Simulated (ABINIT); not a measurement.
Related calculations, starting from TiO2 (P1).

```xyz
9
Lattice="2.9683 0.0000 0.0000 0.0002 4.7076 0.0000 1.4836 0.2424 7.0835" Properties=species:S:1:pos:R:3 pbc="T T T"
Ti    2.9797    2.6161    4.8486
Ti    1.4933    2.3377    2.2452
Ti    0.0111    0.0020    0.0050
O     2.9811    4.0496    6.1826
O     1.4963    3.4427    3.8925
O     2.9804    3.3042    1.3825
O     1.4967    1.6498    5.7110
O     2.9795    1.5111    3.2009
O     1.4969    0.9041    0.9105
```

The cell and positions are those that the Materials Project relaxed with its own functionals (PBE, PBE+U or r2SCAN), kept fixed. This is not the form that TiO2 usually takes at ambient conditions.

G0W0 on LDA (4×2×2 mesh, Godby-Needs plasmon pole), bands and screening cutoff raised together. Program: ABINIT 10.8.3.

| run | 1000 / bands | G0W0 gap (eV) |
| --- | --- | --- |
| 437 bands, screening to 201.4 eV | 2.288 | 3.904 |
| 312 bands, screening to 157 eV | 3.205 | 3.922 |
| 222 bands, screening to 120.8 eV | 4.505 | 3.927 |
| 157 bands, screening to 90.6 eV | 6.369 | 3.958 |
| 86 bands, screening to 50.3 eV | 11.63 | 4.222 |

**Question.** Fit the values against 1000 / bands by a straight line and predict the withheld run, 115 bands, screening to 68.6 eV (1000 / bands = 8.696). How good is the prediction?

Least squares: the means are x = 5.599 and y = 3.987 eV; Σ(x − x̄)(y − ȳ) = 1.891 and Σ(x − x̄)² = 54.83, so the slope is 0.03448.

G0W0: 3.794 +0.0345 x eV, with an r.m.s. residual of 0.033 eV. It predicts 4.093 eV; the run gave 4.102 eV, a miss of +0.009 eV, 3 % of the range of the series. The miss is well under the scatter of the fit, which is partly luck.

With all rows in place the slope between neighbours lies between +0.003848 and +0.0619, so the series is no line and its intercept is not to be trusted; the two rows nearest to it give 3.859 eV.

Limits: not at the basis limit; coarse k mesh.

Wall times in the study that this comes from, which may hold more runs than are used here (ABINIT, LDA, TiO2, 9 atoms, cutoff 38 Ha), all on 4 MPI ranks of Arm Neoverse V1, shared host:

| run | k-mesh | bands | screening cutoff | frequencies | wall time |
| --- | --- | --- | --- | --- | --- |
| SCF | 6×4×2 | – | – | – | 2.8 min |
| states at fixed density | 4×2×2 | 479 | – | – | 16 min |
| screening | 4×2×2 | 86 | 1.9 Ha | plasmon pole | 88 s |
| G0W0 self-energy | 4×2×2 | 86 | 1.9 Ha | plasmon pole | 17 s |
| screening | 4×2×2 | 115 | 2.5 Ha | plasmon pole | 2.2 min |
| G0W0 self-energy | 4×2×2 | 115 | 2.5 Ha | plasmon pole | 23 s |
| screening | 4×2×2 | 157 | 3.3 Ha | plasmon pole | 4.4 min |
| G0W0 self-energy | 4×2×2 | 157 | 3.3 Ha | plasmon pole | 49 s |
| screening | 4×2×2 | 222 | 4.4 Ha | plasmon pole | 7.3 min |
| G0W0 self-energy | 4×2×2 | 222 | 4.4 Ha | plasmon pole | 1.9 min |
| screening | 4×2×2 | 312 | 5.8 Ha | plasmon pole | 12 min |
| G0W0 self-energy | 4×2×2 | 312 | 5.8 Ha | plasmon pole | 4.7 min |
| screening | 4×2×2 | 437 | 7.4 Ha | plasmon pole | 25 min |
| G0W0 self-energy | 4×2×2 | 437 | 7.4 Ha | plasmon pole | 14 min |

Each time is that of one step. Some steps read the files of earlier runs, which need not all be listed here.

[Paths, hosts, dates, memory and timing lines, banners, echoed tables and standing remarks are left out of the program output.]

[Logs are printed without paths, hosts, clocks, repeated set-up lines and the standing remarks that a program may print on its own settings, such as how far it seeks lower states.]

[Runs of the session that timed out or met a known fault of the program may be left out.]

[Hosts, paths, dates, database ids (printed as entryN), source tags and the programs' standing remarks are cut or masked in the printed files.]

[G0W0 gaps are taken among the corrected bands and points alone; a level outside them can change the order at an edge.]

[Where the unnamed code stands beside ABINIT at settings called matched, ABINIT's density can come from a denser mesh and the files from another edition; pairs whose starting gaps differed by over 0.03 eV were left out, so agreement reads better than it is.]
